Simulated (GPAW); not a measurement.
# Core-hole calculation of the S K edge in NbPS (Immm)

What does one-electron theory with a core hole give for the S K edge of NbPS (Immm)?

Main program and level: GPAW 26.7.0; X-ray absorption from dipole matrix elements to empty bands, plane-wave PAW LDA.

Most raw output is cut from this account.

## (1) Starting point

It takes space group Immm (No. 71, orthorhombic). The conventional cell has a = 3.438 Å, b = 4.725 Å, c = 11.880 Å, α = 90.00°, β = 90.00°, γ = 90.00°. Nb has 4 P at 2.58 Å and 4 S at 2.59 to 2.61 Å nearest. Nearest to S lie 4 Nb at 2.59 to 2.61 Å. Nearest to P lie 2 P at 2.22 to 2.50 Å and 4 Nb at 2.58 Å. Farther neighbours and most contacts between anions are not listed.

## (2) The field without a hole

A plain self-consistent run shows whether there is a gap, which decides the set-up of the core-hole run.

File scf.py:

```python
import numpy as np
from ase import Atoms
from ase.parallel import parprint, paropen
from gpaw import GPAW, PW, FermiDirac, Mixer, MixerDif, setup_paths
from gpaw.test import gen
setup_paths.insert(0, '.')
gen('S', name='nch1s', xcname='LDA', corehole=(1, 0, 0), write_xml=True)
from gpaw.mpi import world
world.barrier()

atoms = Atoms('Nb2S2P2',
    cell=[[-1.719, 2.3625, 5.94],
     [1.719, -2.3625, 5.94],
     [1.719, 2.3625, -5.94]],
    scaled_positions=[[0.6232, 0.1232, 0.5],
     [0.3768, 0.8768, 0.5],
     [0.212, 0.212, 0],
     [0.788, 0.788, 0],
     [0.765, 0.5, 0.265],
     [0.235, 0.5, 0.735]],
    pbc=True)
atoms.calc = calc = GPAW(legacy_gpaw=True, mode=PW(430, force_complex_dtype=True), xc='LDA', setups={2: 'nch1s'},
    kpts={'size': (9, 9, 9), 'gamma': True}, occupations=FermiDirac(0.05),
    charge=0, mixer=Mixer(0.1, 5, 50), maxiter=150,
    convergence={'density': 0.0001, 'eigenstates': 1e-6}, txt='scf.txt')
energy = atoms.get_potential_energy() + calc.get_reference_energy()
ef = calc.get_fermi_level()
out = dict(energy=energy, fermi=ef, forces=atoms.get_forces().tolist())
parprint(f'all-electron energy {energy:.4f} eV, Fermi level {ef:.4f} eV')
ev = np.array([[calc.get_eigenvalues(k, s) for k in range(len(calc.get_ibz_k_points()))] for s in range(calc.get_number_of_spins())])
out['homo'], out['lumo'], out['counts'] = ev[ev < ef].max(), ev[ev > ef].min(), sorted(set((ev < ef).sum((0, 2)).tolist()))
out['filled'] = (ev[:, 0] < ef).sum(1).tolist()
import json
with paropen('out.json', 'w') as f:
    json.dump(out, f)
```

Command:

```console
> OMP_NUM_THREADS=1 mpirun -n 4 gpaw python scf.py
```

Run time: 50 s. Hardware: 4 MPI ranks of AMD EPYC 9R14 (Zen 4), shared host; peak memory 0.28 GiB; 3.3 min of CPU time.

The mesh shows no gap, so the system is treated as a metal and the core electron is put at the Fermi level (neutral cell).

## (3) Reference energy of the supercell

The photon energy needs a difference of total energies, so the cell and mesh of the coming hole run are first run without a hole.

scf.py: that of step 2 with these lines changed.

```diff
@@ -10,15 +10,21 @@
 
-atoms = Atoms('Nb2S2P2',
-    cell=[[-1.719, 2.3625, 5.94],
-     [1.719, -2.3625, 5.94],
-     [1.719, 2.3625, -5.94]],
-    scaled_positions=[[0.6232, 0.1232, 0.5],
-     [0.3768, 0.8768, 0.5],
-     [0.212, 0.212, 0],
-     [0.788, 0.788, 0],
-     [0.765, 0.5, 0.265],
-     [0.235, 0.5, 0.735]],
+atoms = Atoms('Nb4S4P4',
+    cell=[[3.438, -4.725, 0],
+     [3.438, 4.725, 0],
+     [-1.719, 2.3625, 5.94]],
+    scaled_positions=[[0.8732, 0.25, 0.2464],
+     [0.3732, 0.75, 0.2464],
+     [0.6268, 0.25, 0.7536],
+     [0.1268, 0.75, 0.7536],
+     [0.212, 0, 0.424],
+     [0.712, 0.5, 0.424],
+     [0.788, 0, 0.576],
+     [0.288, 0.5, 0.576],
+     [0.3675, 0.1325, 0],
+     [0.8675, 0.6325, 0],
+     [0.1325, 0.3675, 0],
+     [0.6325, 0.8675, 0]],
     pbc=True)
-atoms.calc = calc = GPAW(legacy_gpaw=True, mode=PW(430, force_complex_dtype=True), xc='LDA', setups={2: 'nch1s'},
-    kpts={'size': (9, 9, 9), 'gamma': True}, occupations=FermiDirac(0.05),
+atoms.calc = calc = GPAW(legacy_gpaw=True, mode=PW(430, force_complex_dtype=True), xc='LDA', setups={4: 'nch1s'},
+    kpts={'size': (3, 3, 3), 'gamma': True}, occupations=FermiDirac(0.1),
     charge=0, mixer=Mixer(0.1, 5, 50), maxiter=150,
```

It took 16 s on 4 MPI ranks; peak memory 0.23 GiB; 63 s of CPU time.

Reference energy: -495670.944 eV with the cores included.

## (4) Spectrum with XCH, S atom 3

The holes are 5.8 Å apart. In GPAW the data set carries the hole's charge, so charge=0 means a charged cell and charge=-1 a neutral one. The excited electron is kept in the cell, where it fills the lowest empty states and screens the hole. After the field has converged, empty bands are computed with the density fixed and the dipole matrix elements are summed.

The absorber has 2 Nb at 2.59 Å and 2 Nb at 2.61 Å (distorted tetrahedral, site symmetry mm2).

File xas.py:

```python
import numpy as np
from ase import Atoms
from ase.parallel import parprint, paropen
from gpaw import GPAW, PW, FermiDirac, Mixer, MixerDif, setup_paths
from gpaw.test import gen
setup_paths.insert(0, '.')
gen('S', name='fch1s', xcname='LDA', corehole=(1, 0, 1), write_xml=True)
from gpaw.mpi import world
world.barrier()

atoms = Atoms('Nb4S4P4',
    cell=[[3.438, -4.725, 0],
     [3.438, 4.725, 0],
     [-1.719, 2.3625, 5.94]],
    scaled_positions=[[0.8732, 0.25, 0.2464],
     [0.3732, 0.75, 0.2464],
     [0.6268, 0.25, 0.7536],
     [0.1268, 0.75, 0.7536],
     [0.212, 0, 0.424],
     [0.712, 0.5, 0.424],
     [0.788, 0, 0.576],
     [0.288, 0.5, 0.576],
     [0.3675, 0.1325, 0],
     [0.8675, 0.6325, 0],
     [0.1325, 0.3675, 0],
     [0.6325, 0.8675, 0]],
    pbc=True)
atoms.calc = calc = GPAW(legacy_gpaw=True, mode=PW(430, force_complex_dtype=True), xc='LDA', setups={4: 'fch1s'},
    kpts={'size': (3, 3, 3), 'gamma': True}, occupations=FermiDirac(0.1),
    charge=-1, mixer=Mixer(0.1, 5, 50), maxiter=150,
    convergence={'density': 0.0001, 'eigenstates': 1e-6}, txt='scf.txt')
energy = atoms.get_potential_energy() + calc.get_reference_energy()
ef = calc.get_fermi_level()
out = dict(energy=energy, fermi=ef, forces=atoms.get_forces().tolist())
parprint(f'all-electron energy {energy:.4f} eV, Fermi level {ef:.4f} eV')
ev = np.array([[calc.get_eigenvalues(k, s) for k in range(len(calc.get_ibz_k_points()))] for s in range(calc.get_number_of_spins())])
out['homo'], out['lumo'], out['counts'] = ev[ev < ef].max(), ev[ev > ef].min(), sorted(set((ev < ef).sum((0, 2)).tolist()))
out['filled'] = (ev[:, 0] < ef).sum(1).tolist()

from ase.units import Ha
from gpaw.xas import dipole_matrix_elements
nb = int(calc.get_number_of_electrons() / 2) + 138
top, nb = nb, nb + 8 + nb // 12
nscf = calc.fixed_density(kpts={'size': (4, 4, 4), 'gamma': True}, nbands=nb,
    convergence={'bands': top, 'eigenstates': 5e-3}, maxiter=60, txt='nscf.txt')
cell = atoms.cell.array
ops = [cell.T @ U.T @ np.linalg.inv(cell.T) for U in nscf.wfs.kd.symmetry.op_scc]
E = np.arange(-6, 34, 0.1)
fwhm = np.interp(E, [4, 25], [0.9, 3.5])
Y, X, zero, highest = 0, 0, 1e9, 1e9
for spin in range(nscf.get_number_of_spins()):
    wfs = nscf.wfs
    mine = wfs.bd.get_slice()  # this rank's bands
    A = dipole_matrix_elements(wfs.setups[4])
    eps = np.zeros((wfs.kd.nibzkpts, nb))
    d = np.zeros((3, A.shape[1], wfs.kd.nibzkpts, nb), complex)
    for kpt in wfs.kpt_u:
        if kpt.s == spin and 4 in kpt.P_ani:
            eps[kpt.k, mine] = kpt.eps_n * Ha
            d[:, :, kpt.k, mine] = (kpt.weight * wfs.nspins / 2) ** 0.5 * np.inner(A, kpt.P_ani[4])
    world.sum(eps)
    world.sum(d)
    T = np.einsum('amkn,bmkn->abkn', d, d.conj()).real
    T = sum(np.einsum('ai,ijkn,bj->abkn', R, T, R) for R in ops) / len(ops)
    empty = eps > ef
    zero, highest = min(zero, eps[empty].min()), min(highest, eps[:, top - 1].min())
    lines = [(eps, T, empty)] if spin == 0 else lines + [(eps, T, empty)]
for eps, T, empty in lines:
    f = np.einsum('aakn->akn', T).reshape(3, -1)
    x = eps.ravel() - zero
    w = np.interp(x, E, fwhm) / 2.35482
    g = np.exp(-0.5 * ((E[:, None] - x) / w) ** 2) / (w * (2 * np.pi) ** 0.5)
    Y = Y + (f * empty.ravel()) @ g.T
    X = X + (f * ~empty.ravel()) @ g.T
out.update(E=E.round(2).tolist(), xas=Y.tolist(), xes=X.tolist(), zero=zero, valid=highest - zero, nk=len(eps), nb=nb)
for i in range(0, len(E), 10):
    parprint(f'{E[i]:7.2f}', *(f'{v:10.3e}' for v in Y[:, i]))
import json
with paropen('out.json', 'w') as f:
    json.dump(out, f)
```

Command:

```console
> OMP_NUM_THREADS=1 mpirun -n 4 gpaw python xas.py
```

Run time: 61 s. Hardware: 4 MPI ranks; peak memory 0.42 GiB; 4 min of CPU time.

The S K spectrum, S atom 3, excited-electron core hole (neutral cell) (energy from the lowest empty level; intensity scaled to a mean of 1 over the first 20 eV; polarised curves are means over the symmetry-equivalent atoms):

| E (eV) | isotropic | ε ∥ x | ε ∥ y | ε ∥ z |
| --- | --- | --- | --- | --- |
| -2.0 | 0.00 | 0.00 | 0.00 | 0.00 |
| -1.4 | 0.00 | 0.00 | 0.00 | 0.00 |
| -0.8 | 0.01 | 0.01 | 0.02 | 0.01 |
| -0.2 | 0.23 | 0.20 | 0.35 | 0.14 |
| 0.4 | 0.61 | 0.48 | 0.92 | 0.42 |
| 1.0 | 1.07 | 0.92 | 1.39 | 0.92 |
| 1.6 | 1.99 | 1.87 | 2.02 | 2.08 |
| 2.2 | 2.08 | 1.45 | 2.07 | 2.73 |
| 2.8 | 1.79 | 0.80 | 2.08 | 2.49 |
| 3.4 | 1.15 | 0.47 | 1.39 | 1.59 |
| 4.0 | 0.75 | 0.46 | 0.94 | 0.87 |
| 4.6 | 0.50 | 0.42 | 0.67 | 0.42 |
| 5.2 | 0.46 | 0.49 | 0.42 | 0.48 |
| 5.8 | 0.55 | 0.65 | 0.40 | 0.61 |
| 6.4 | 0.66 | 0.85 | 0.49 | 0.64 |
| 7.0 | 0.74 | 0.86 | 0.56 | 0.79 |
| 7.6 | 0.88 | 0.94 | 0.66 | 1.04 |
| 8.2 | 1.00 | 1.08 | 0.79 | 1.13 |
| 8.8 | 1.04 | 1.15 | 0.95 | 1.03 |
| 9.4 | 1.08 | 1.11 | 1.17 | 0.95 |
| 10.0 | 1.15 | 1.07 | 1.42 | 0.96 |
| 10.6 | 1.20 | 1.10 | 1.48 | 1.03 |
| 11.2 | 1.16 | 1.11 | 1.33 | 1.05 |
| 11.8 | 1.07 | 1.04 | 1.22 | 0.96 |
| 12.4 | 1.01 | 0.97 | 1.23 | 0.84 |
| 13.0 | 0.96 | 0.92 | 1.20 | 0.77 |
| 13.6 | 0.91 | 0.89 | 1.05 | 0.79 |
| 14.2 | 0.85 | 0.84 | 0.85 | 0.85 |
| 14.8 | 0.81 | 0.81 | 0.70 | 0.92 |
| 15.4 | 0.83 | 0.83 | 0.64 | 1.00 |
| 16.0 | 0.89 | 0.92 | 0.66 | 1.07 |
| 16.6 | 0.96 | 1.04 | 0.72 | 1.11 |
| 17.2 | 1.01 | 1.14 | 0.79 | 1.10 |
| 17.8 | 1.02 | 1.17 | 0.84 | 1.05 |
| 18.4 | 0.99 | 1.13 | 0.86 | 0.98 |
| 19.0 | 0.95 | 1.05 | 0.87 | 0.94 |
| 19.6 | 0.93 | 0.97 | 0.90 | 0.94 |
| 20.2 | 0.94 | 0.91 | 0.97 | 0.95 |
| 20.8 | 0.98 | 0.90 | 1.06 | 0.98 |
| 21.4 | 1.02 | 0.93 | 1.13 | 0.99 |
| 22.0 | 1.04 | 0.96 | 1.16 | 0.98 |
| 22.6 | 1.03 | 1.00 | 1.15 | 0.95 |
| 23.2 | 1.02 | 1.02 | 1.12 | 0.91 |
| 23.8 | 1.00 | 1.03 | 1.08 | 0.88 |
| 24.4 | 0.97 | 1.02 | 1.04 | 0.86 |
| 25.0 | 0.94 | 1.00 | 1.00 | 0.84 |
| 25.6 | 0.92 | 0.97 | 0.95 | 0.83 |
| 26.2 | 0.89 | 0.93 | 0.90 | 0.84 |
| 26.8 | 0.87 | 0.89 | 0.87 | 0.85 |
| 27.4 | 0.86 | 0.84 | 0.84 | 0.88 |
| 28.0 | 0.85 | 0.80 | 0.83 | 0.91 |
| 28.6 | 0.85 | 0.76 | 0.84 | 0.94 |
| 29.2 | 0.85 | 0.73 | 0.85 | 0.97 |
| 29.8 | 0.86 | 0.71 | 0.88 | 0.99 |
| 30.4 | 0.88 | 0.70 | 0.92 | 1.00 |
| 31.0 | 0.89 | 0.71 | 0.97 | 1.00 |
| 31.6 | 0.91 | 0.73 | 1.03 | 0.98 |

Main maxima below 24 eV (height): 1.9 eV (2.14), 10.7 eV (1.20), 17.6 eV (1.02) and 22.2 eV (1.04). A K edge sees empty p states; the first features are S p mixed into the empty d states of the Nb neighbours, and the broad ones above probably into the cations' higher empty bands.

The total-energy difference is 2473.80 eV. One term is added: -16.82 eV, since the hole is spin-paired here and a spin-polarised one costs that much less in the free atom (computed apart). The photon energy is then 2456.98 eV. The functional leaves an error in such absolute values: in the free atom LDA prices this hole 9.1 eV below PBE (computed apart), and PBE is itself good to a few eV.

## (5) Reference energy of the cell

The cell and mesh change for the next run, so it gets a reference energy of its own.

scf.py: that of step 3 with these lines changed.

```diff
@@ -10,21 +10,15 @@
 
-atoms = Atoms('Nb4S4P4',
-    cell=[[3.438, -4.725, 0],
-     [3.438, 4.725, 0],
-     [-1.719, 2.3625, 5.94]],
-    scaled_positions=[[0.8732, 0.25, 0.2464],
-     [0.3732, 0.75, 0.2464],
-     [0.6268, 0.25, 0.7536],
-     [0.1268, 0.75, 0.7536],
-     [0.212, 0, 0.424],
-     [0.712, 0.5, 0.424],
-     [0.788, 0, 0.576],
-     [0.288, 0.5, 0.576],
-     [0.3675, 0.1325, 0],
-     [0.8675, 0.6325, 0],
-     [0.1325, 0.3675, 0],
-     [0.6325, 0.8675, 0]],
+atoms = Atoms('Nb2S2P2',
+    cell=[[-3.438, 0, 0],
+     [0, 4.725, 0],
+     [1.719, -2.3625, -5.94]],
+    scaled_positions=[[0.8768, 0.3768, 0.7536],
+     [0.1232, 0.6232, 0.2464],
+     [0.788, 0.788, 0.576],
+     [0.212, 0.212, 0.424],
+     [0.5, 0.765, 0],
+     [0.5, 0.235, 0]],
     pbc=True)
-atoms.calc = calc = GPAW(legacy_gpaw=True, mode=PW(430, force_complex_dtype=True), xc='LDA', setups={4: 'nch1s'},
-    kpts={'size': (3, 3, 3), 'gamma': True}, occupations=FermiDirac(0.1),
+atoms.calc = calc = GPAW(legacy_gpaw=True, mode=PW(430, force_complex_dtype=True), xc='LDA', setups={2: 'nch1s'},
+    kpts={'size': (5, 5, 5), 'gamma': True}, occupations=FermiDirac(0.1),
     charge=0, mixer=Mixer(0.1, 5, 50), maxiter=150,
```

Command:

```console
> OMP_NUM_THREADS=1 mpirun -n 4 gpaw python scf.py
```

It took 15 s on 4 MPI ranks; peak memory 0.24 GiB.

## (6) Spectrum with XCH, S atom 3

A smaller cell brings the holes closer; here they are 3.4 Å apart.

Changed against the first core-hole run: supercell atoms from 12 to 6; the field's mesh follows (3×3×3 to 5×5×5).

xas.py: that of step 4 with these lines changed.

```diff
@@ -10,21 +10,15 @@
 
-atoms = Atoms('Nb4S4P4',
-    cell=[[3.438, -4.725, 0],
-     [3.438, 4.725, 0],
-     [-1.719, 2.3625, 5.94]],
-    scaled_positions=[[0.8732, 0.25, 0.2464],
-     [0.3732, 0.75, 0.2464],
-     [0.6268, 0.25, 0.7536],
-     [0.1268, 0.75, 0.7536],
-     [0.212, 0, 0.424],
-     [0.712, 0.5, 0.424],
-     [0.788, 0, 0.576],
-     [0.288, 0.5, 0.576],
-     [0.3675, 0.1325, 0],
-     [0.8675, 0.6325, 0],
-     [0.1325, 0.3675, 0],
-     [0.6325, 0.8675, 0]],
+atoms = Atoms('Nb2S2P2',
+    cell=[[-3.438, 0, 0],
+     [0, 4.725, 0],
+     [1.719, -2.3625, -5.94]],
+    scaled_positions=[[0.8768, 0.3768, 0.7536],
+     [0.1232, 0.6232, 0.2464],
+     [0.788, 0.788, 0.576],
+     [0.212, 0.212, 0.424],
+     [0.5, 0.765, 0],
+     [0.5, 0.235, 0]],
     pbc=True)
-atoms.calc = calc = GPAW(legacy_gpaw=True, mode=PW(430, force_complex_dtype=True), xc='LDA', setups={4: 'fch1s'},
-    kpts={'size': (3, 3, 3), 'gamma': True}, occupations=FermiDirac(0.1),
+atoms.calc = calc = GPAW(legacy_gpaw=True, mode=PW(430, force_complex_dtype=True), xc='LDA', setups={2: 'fch1s'},
+    kpts={'size': (5, 5, 5), 'gamma': True}, occupations=FermiDirac(0.1),
     charge=-1, mixer=Mixer(0.1, 5, 50), maxiter=150,
@@ -41,5 +35,5 @@
 from gpaw.xas import dipole_matrix_elements
-nb = int(calc.get_number_of_electrons() / 2) + 138
+nb = int(calc.get_number_of_electrons() / 2) + 71
 top, nb = nb, nb + 8 + nb // 12
-nscf = calc.fixed_density(kpts={'size': (4, 4, 4), 'gamma': True}, nbands=nb,
+nscf = calc.fixed_density(kpts={'size': (6, 6, 6), 'gamma': True}, nbands=nb,
     convergence={'bands': top, 'eigenstates': 5e-3}, maxiter=60, txt='nscf.txt')
@@ -53,3 +47,3 @@
     mine = wfs.bd.get_slice()  # this rank's bands
-    A = dipole_matrix_elements(wfs.setups[4])
+    A = dipole_matrix_elements(wfs.setups[2])
     eps = np.zeros((wfs.kd.nibzkpts, nb))
@@ -57,5 +51,5 @@
     for kpt in wfs.kpt_u:
-        if kpt.s == spin and 4 in kpt.P_ani:
+        if kpt.s == spin and 2 in kpt.P_ani:
             eps[kpt.k, mine] = kpt.eps_n * Ha
-            d[:, :, kpt.k, mine] = (kpt.weight * wfs.nspins / 2) ** 0.5 * np.inner(A, kpt.P_ani[4])
+            d[:, :, kpt.k, mine] = (kpt.weight * wfs.nspins / 2) ** 0.5 * np.inner(A, kpt.P_ani[2])
     world.sum(eps)
```

Command:

```console
> OMP_NUM_THREADS=1 mpirun -n 4 gpaw python xas.py
```

The job ended after 35 s (4 MPI ranks; peak memory 0.34 GiB).

These settings depart from the first run's and aren't meant as converged.

Against the first run the r.m.s. difference is 5 %. The highest intensity below 16 eV goes from 1.9 eV (2.14) to 2.0 eV (2.07).

| E (eV) | first run | this run |
| --- | --- | --- |
| -2.0 | 0.00 | 0.00 |
| -0.5 | 0.07 | 0.06 |
| 1.0 | 1.07 | 1.21 |
| 2.5 | 1.98 | 1.99 |
| 4.0 | 0.75 | 0.73 |
| 5.5 | 0.50 | 0.56 |
| 7.0 | 0.74 | 0.77 |
| 8.5 | 1.03 | 1.07 |
| 10.0 | 1.15 | 1.17 |
| 11.5 | 1.12 | 1.11 |
| 13.0 | 0.96 | 0.93 |
| 14.5 | 0.82 | 0.80 |
| 16.0 | 0.89 | 0.90 |
| 17.5 | 1.02 | 0.98 |
| 19.0 | 0.95 | 0.92 |
| 20.5 | 0.96 | 0.99 |
| 22.0 | 1.04 | 1.08 |
| 23.5 | 1.01 | 1.01 |
| 25.0 | 0.94 | 0.93 |
| 26.5 | 0.88 | 0.88 |
| 28.0 | 0.85 | 0.85 |
| 29.5 | 0.86 | 0.87 |
| 31.0 | 0.89 | 0.91 |

## (7) Summary of results

```
absorber and edge                               : S K, atom 3 of the ground-state input (counted from 1)
surroundings                                    : 2 Nb at 2.59 Å and 2 Nb at 2.61 Å (distorted tetrahedral, site symmetry mm2)
highest intensity below 16 eV                   : 1.9 eV above the zero, height 2.14
photon energy of the zero, with the added terms : 2457.0 eV (raw 2473.8 eV; LDA puts this hole about 9 eV below PBE, itself good to a few eV)
```

What this shows: The S K edge of atom 3, with 2 Nb at 2.59 Å and 2 Nb at 2.61 Å (distorted tetrahedral, site symmetry mm2), has its highest intensity of the first 16 eV at 1.9 eV above the zero, near 2459 eV in photon energy (LDA puts this hole about 9 eV below PBE, itself good to a few eV), 2.1 times the mean level of the first 20 eV (Gaussian full width 0.9 eV up to 4 eV, rising linearly to 3.5 eV at 25 eV). A cell with holes 3.4 Å apart changes the curve by 5 % r.m.s. (4 % after the best shift). At the S K edge of atom 3 polarisation matters most near 2.6 eV, where the curves differ by 1.8 on this scale. 1 further run of this session is left out of this account as redundant. The unit cell's mesh shows no gap over 0.35 eV. That is right for a metallic compound; for a small-gap or correlated insulator it would be the fault of the functional or of the assumed magnetic order, and the hole would be screened too well. The holes are only 5.8 Å apart, so the shape is probably not converged with cell size; no larger cell was run here. The mesh is coarse (0.31 Å⁻¹ between points), so small maxima may be mesh ripples. The structure is a published determination, not relaxed.

[Logs are printed without paths, hosts, clocks, repeated set-up lines and the standing remarks that a program may print on its own settings, such as how far it seeks lower states.]

[Hosts, paths, dates, database ids (printed as entryN), source tags and the programs' standing remarks are cut or masked in the printed files.]

[Lists of maxima count a maximum above −3 eV only where it reaches 4 % of the highest in the window and stands out from its surroundings by 2 % of it (1.5 % where it reaches 55 %); shoulders and weaker maxima are passed over, and of the rest the first, up to two pre-edge ones and the few strongest are named.]
